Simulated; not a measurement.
**HCl (Fmmm): phonons up a ladder of methods**

Which level is worth its cost for the vibrations of HCl (Fmmm)?

Calculated with an electronic-structure code; DFT PBEsol, scalar-relativistic, plane waves, PAW, in the first sound run; inputs show where later runs differ.

The database entry behind the starting cell is an old determination (1933), so it need not match the best structure at ambient conditions.

### Step 1. Set-up

The structure is orthorhombic, space group Fmmm (No. 69). Conventional cell: a = 5.030 Å, b = 5.350 Å, c = 5.710 Å, α = 90.00°, β = 90.00°, γ = 90.00°. Nearest to H lie 2 Cl at 2.52 Å. Cl has 2 H at 2.52 Å nearest. Farther neighbours and most contacts between anions are not listed.

### Step 2. Coarse relaxation

The start is far from rest, so a relaxation with loose tolerances brings it close first.

input.yaml reads:

```yaml
crystal:
  lattice:
    - [0.0, 2.675, 2.855]
    - [2.515, 0.0, 2.855]
    - [2.515, 2.675, 0.0]
  atoms:
    - { symbol: H, position: [0.0, 0.0, 0.0] }
    - { symbol: Cl, position: [0.5, 0.5, 0.5] }
kpoints:
  mp_grid: { grid: [6, 6, 6] }
hamiltonian:
  xc: pbesol
scf:
  occupations: { method: gaussian, width: 0.1 }
output:
  forces: true
  stress: true
  eigenvalues: true
relax:
  adjacent_minimum: "off"
  f_tol: 0.05
  max_steps: 80
  cell: { stress_tol: 0.5 }
```

The run is started by

```
> dft run input.yaml --threads 4 --pin off --max-ram 7168MiB --backend cpu --events-out ev --progress --plain --runs-dir out
```

Numbers of over 12 decimals in the logs are rounded to 6 here.

The log of the run:

```text
The last accepted step is kept in <dir> (removed where the run ends without a failure and the disk answers)
Engine: dft, aarch64-unknown-linux-gnu
Pseudopotentials: kind: paw
Pseudopotential: H, paw, valence charge 1, recommended cutoff 420 eV (normal), H.paw
Pseudopotential: Cl, paw, valence charge 7, recommended cutoff 420 eV (normal), Cl.paw
Functional definition: PBEsol
  exchange = pbesol_x
[...]
--- Relaxed structure (17 steps of the walk, 17 accepted, 2 SCFs on fresh bases) ---
  F+E_penalty+E_count = -1076.87917786 eV   max|allowed force component| = 9.244e-30 eV/Å   (the final SCF, on the basis selected at the relaxed cell)
  cell:  # Å, volume = 40.9198 Å³
    - [0.0, 3.635509, 3.666545]
    - [1.534903, 0.0, 3.666545]
    - [1.534903, 3.635509, 0.0]
  atoms:
    - { symbol: H, position: [0, 0, 0] }
    - { symbol: Cl, position: [0.5, 0.500000, 0.5] }
[key lines of the parts left out:]
SCF converged after 4 iterations
Free energy (F): -1076.879178 eV
Fermi energy:    -0.680162 eV
P = ⅓ Tr σ = 0.0798 GPa (0.798 kbar)
```

Run time: 6.7 s. Hardware: 4 threads of Arm Neoverse V2, shared host; peak memory 0.27 GiB; 21 s of CPU time.

Relaxation path:

```tsv
step	energy less that of the first step (eV)	largest force component (eV/Å)	pressure (GPa)	volume (Å³)
1	0.0000	0.0000	-10.79	38.41
2	-0.2950	0.0000	-11.12	34.70
3	-0.5664	0.0000	-10.80	31.64
4	-0.8209	0.0000	-9.83	29.33
5	-1.0817	0.0000	-8.19	27.42
6	-1.3619	0.0000	-5.87	25.82
7	-1.6518	0.0000	-2.57	24.45
8	-1.9245	0.0000	2.21	23.55
9	-2.1225	0.0000	4.95	24.24
10	-2.2414	0.0000	5.74	25.40
11	-2.3254	0.0000	3.74	27.43
12	-2.3811	0.0000	1.83	29.93
13	-2.4100	0.0000	0.78	32.49
14	-2.4194	0.0000	0.08	35.04
15*	-2.4366	0.0000	0.48	35.04
16	-2.4445	0.0000	0.24	37.41
17	-2.4474	0.0000	0.09	39.79
18	-2.4476	0.0000	0.03	40.92
19*	-2.4506	0.0000	0.08	40.92
```

Relaxation steps marked * repeat the geometry before them on a plane-wave basis chosen anew for their cell, so energy and pressure can jump there.

Forces are held to the 8 operations that the run works with; a distortion that breaks them can't arise in this run.

```tsv
cell as run	before	after	change
a (Å)	3.912	5.163	+32.0 %
b (Å)	3.805	3.975	+4.5 %
c (Å)	3.672	3.946	+7.5 %
α (°)	63.08	81.36	+29.0 %
β (°)	60.12	49.56	-17.6 %
γ (°)	56.80	49.08	-13.6 %
volume (Å³/atom)	19.21	20.46	+6.5 %
```

The relaxed structure:

```xyz
2
Lattice="0.0000 3.6355 3.6665 1.5349 0.0000 3.6665 1.5349 3.6355 0.0000" Properties=species:S:1:pos:R:3 pbc="T T T"
H     0.0000    0.0000    0.0000
Cl    1.5349    3.6355    3.6665
```

This step gave:

```yaml
pressure: 0.07976 GPa
gap_on_the_k_mesh: 2.762 eV
volume_per_atom: 20.46 Å³
direct_gap_on_mesh: 3.165 eV
```

In this step the volume went from 19.21 to 20.46 Å³/atom.

### Step 3. Bringing the structure to rest

Harmonic phonons are second derivatives at a point where the forces vanish, and they are wanted at zero stress, so atoms and cell are relaxed first.

input.yaml reads:

```yaml
crystal:
  lattice:
    - [0.0, 3.6355088671, 3.6665451023]
    - [1.534902918, 0.0, 3.6665451023]
    - [1.534902918, 3.6355088671, 0.0]
  atoms:
    - { symbol: H, position: [0.0, 0.0, 0.0] }
    - { symbol: Cl, position: [0.5, 0.5, 0.5] }
kpoints:
  mp_grid: { grid: [8, 8, 8] }
hamiltonian:
  xc: pbesol
scf:
  occupations: { method: gaussian, width: 0.02 }
output:
  forces: true
  stress: true
  eigenvalues: true
relax:
  adjacent_minimum: "off"
  f_tol: 0.005
  max_steps: 80
  cell: { stress_tol: 0.05 }
```

The log of the run:

```text
[...]
Crystal: 2 atoms, lattice volume = 40.920 Å³
Basis set: ecut = 420 eV, 785 PW (Γ), exchange–correlation on 72×54×54 points (8 copies of the dense FFT grid, shifted against one another)
Bands: 8, of which v1, the nominal top of the filled ones, is band 4 counted from 1 (3 counted from 0)
Symmetry: 8 space group operations
[...]
k-points: 95 of 512
[...]
P = ⅓ Tr σ = 0.0220 GPa (0.220 kbar)
--- Band table (eV; the first three rows and the last of 95) ---
[...]
--- Relaxed structure (5 steps of the walk, 5 accepted, 1 SCFs on fresh bases) ---
[...]
cell:  # Å, volume = 43.0528 Å³
    - [0.0, 3.746240, 3.747564]
    - [1.533300, 0.0, 3.747564]
    - [1.533300, 3.746240, 0.0]
  atoms:
    - { symbol: H, position: [0, 0, 0] }
    - { symbol: Cl, position: [0.500000, 0.5, 0.500000] }
[key lines of the parts left out:]
SCF converged after 5 iterations
Free energy (F): -1076.901963 eV
Fermi energy:    -0.983059 eV
```

It took 4 s on 4 threads; peak memory 0.32 GiB.

Step by step:

```tsv
step	energy less that of the first step (eV)	largest force component (eV/Å)	pressure (GPa)	volume (Å³)
1	0.0000	0.0000	0.00	40.92
2	-0.0001	0.0000	0.04	41.09
3	-0.0003	0.0000	0.11	42.18
4	-0.0002	0.0000	0.07	42.74
5	-0.0002	0.0000	0.01	43.05
6*	-0.0008	0.0000	0.02	43.05
```

Relaxation steps marked * repeat the geometry before them on a plane-wave basis chosen anew for their cell, so energy and pressure can jump there.

The run keeps the 8 symmetry operations that it works with, so distortions that break them were not tested.

```tsv
cell as run	before	after	change
a (Å)	5.163	5.299	+2.6 %
b (Å)	3.975	4.049	+1.9 %
c (Å)	3.946	4.048	+2.6 %
α (°)	81.36	81.75	+0.5 %
β (°)	49.56	49.13	-0.9 %
γ (°)	49.08	49.11	+0.1 %
volume (Å³/atom)	20.46	21.53	+5.2 %
```

The relaxed structure:

```cif
data_structure
_symmetry_space_group_name_H-M 'P 1'
_symmetry_Int_Tables_number 1
_cell_length_a 5.2989
_cell_length_b 4.0491
_cell_length_c 4.0479
_cell_angle_alpha 81.753
_cell_angle_beta 49.133
_cell_angle_gamma 49.113
_cell_volume 43.05
loop_
_atom_site_label
_atom_site_type_symbol
_atom_site_fract_x
_atom_site_fract_y
_atom_site_fract_z
_atom_site_occupancy
H1 H 0.00000 0.00000 0.00000 1
Cl2 Cl 0.50000 0.50000 0.50000 1
```

This step gave:

| Item | Value |
| --- | --- |
| pressure | 0.02204 GPa |
| gap on the k-mesh | 2.879 eV |
| volume per atom | 21.53 Å³ |
| direct gap on mesh | 3.298 eV |

In this step the volume went from 20.46 to 21.53 Å³/atom.

### Step 4. Tight relaxation

Phonons need a cell at rest on their own settings, so the relaxation is repeated with tight tolerances on forces and stress on the k mesh and occupations of the first response run.

input.yaml, the sections that differ from step 3:

```yaml
crystal:
  lattice:
    - [0.0, 3.7462402599, 3.7475644829]
    - [1.5332998583, 0.0, 3.7475644829]
    - [1.5332998583, 3.7462402599, 0.0]
  atoms:
    - { symbol: H, position: [0.0, 0.0, 0.0] }
    - { symbol: Cl, position: [0.5, 0.5, 0.5] }
scf:
  occupations: { method: fixed }
relax:
  adjacent_minimum: "off"
  f_tol: 0.001
  max_steps: 60
  cell: { stress_tol: 0.01 }
# kpoints, hamiltonian, output: as in step 3
```

The log of the run:

```text
[...]
Crystal: 2 atoms, lattice volume = 43.053 Å³
Basis set: ecut = 420 eV, 821 PW (Γ), exchange–correlation on 72×60×60 points (8 copies of the dense FFT grid, shifted against one another)
Bands: 8, of which v1, the nominal top of the filled ones, is band 4 counted from 1 (3 counted from 0)
Symmetry: 8 space group operations
[...]
k-points: 95 of 512
[...]
P = ⅓ Tr σ = -0.0013 GPa (-0.013 kbar)
--- Band table (eV; the first three rows and the last of 95) ---
[...]
--- Relaxed structure (5 steps of the walk, 5 accepted, 1 SCFs on fresh bases) ---
[...]
cell:  # Å, volume = 43.5382 Å³
    - [0.0, 3.767601, 3.767766]
    - [1.533527, 0.0, 3.767766]
    - [1.533527, 3.767601, 0.0]
  atoms:
    - { symbol: H, position: [0, 0, 0] }
    - { symbol: Cl, position: [0.500000, 0.500000, 0.5] }
[key lines of the parts left out:]
SCF converged after 6 iterations
Free energy (F): -1076.902002 eV
Fermi energy:    -2.491262 eV
```

Wall time 4.3 s (4 threads); peak memory 0.3 GiB; 15 s of CPU time.

Relaxation path:

```tsv
step	energy less that of the first step (eV)	largest force component (eV/Å)	pressure (GPa)	volume (Å³)
1	0.0000	0.0000	0.02	43.05
2	0.0000	0.0000	0.01	43.09
3	0.0001	0.0000	-0.02	43.35
4	0.0001	0.0000	-0.01	43.47
5	0.0001	0.0000	0.00	43.54
6*	0.0000	0.0000	0.00	43.54
```

Relaxation steps marked * repeat the geometry before them on a plane-wave basis chosen anew for their cell, so energy and pressure can jump there.

The run keeps the 8 symmetry operations that it works with, so distortions that break them were not tested.

```tsv
cell as run	before	after	change
a (Å)	5.299	5.328	+0.6 %
b (Å)	4.049	4.068	+0.5 %
c (Å)	4.048	4.068	+0.5 %
α (°)	81.75	81.83	+0.1 %
β (°)	49.13	49.09	-0.1 %
γ (°)	49.11	49.08	-0.1 %
volume (Å³/atom)	21.53	21.77	+1.1 %
```

The relaxed structure:

```xyz
2
Lattice="0.0000 3.7676 3.7678 1.5335 0.0000 3.7678 1.5335 3.7676 0.0000" Properties=species:S:1:pos:R:3 pbc="T T T"
H     0.0000    0.0000    0.0000
Cl    1.5335    3.7676    3.7678
```

This step gave:

| Quantity | Value |
| --- | --- |
| pressure | -0.001256 GPa |
| gap on the k-mesh | 2.888 eV |
| volume per atom | 21.77 Å³ |
| direct gap on mesh | 3.315 eV |

The forces vanish by symmetry and the pressure is -0.001 GPa, within the tolerances set. The cell now holds 21.77 Å³/atom. Within 0.01 Å the structure now has space group I4/mmm, not the Fmmm of the start.

(Part 1 of 4 ends here.)

[Logs are printed without paths, hosts, clocks, repeated set-up lines and the standing remarks that a program may print on its own settings, such as how far it seeks lower states.]

[Hosts, paths, dates, database ids (printed as entryN), source tags and the programs' standing remarks are cut or masked in the printed files.]
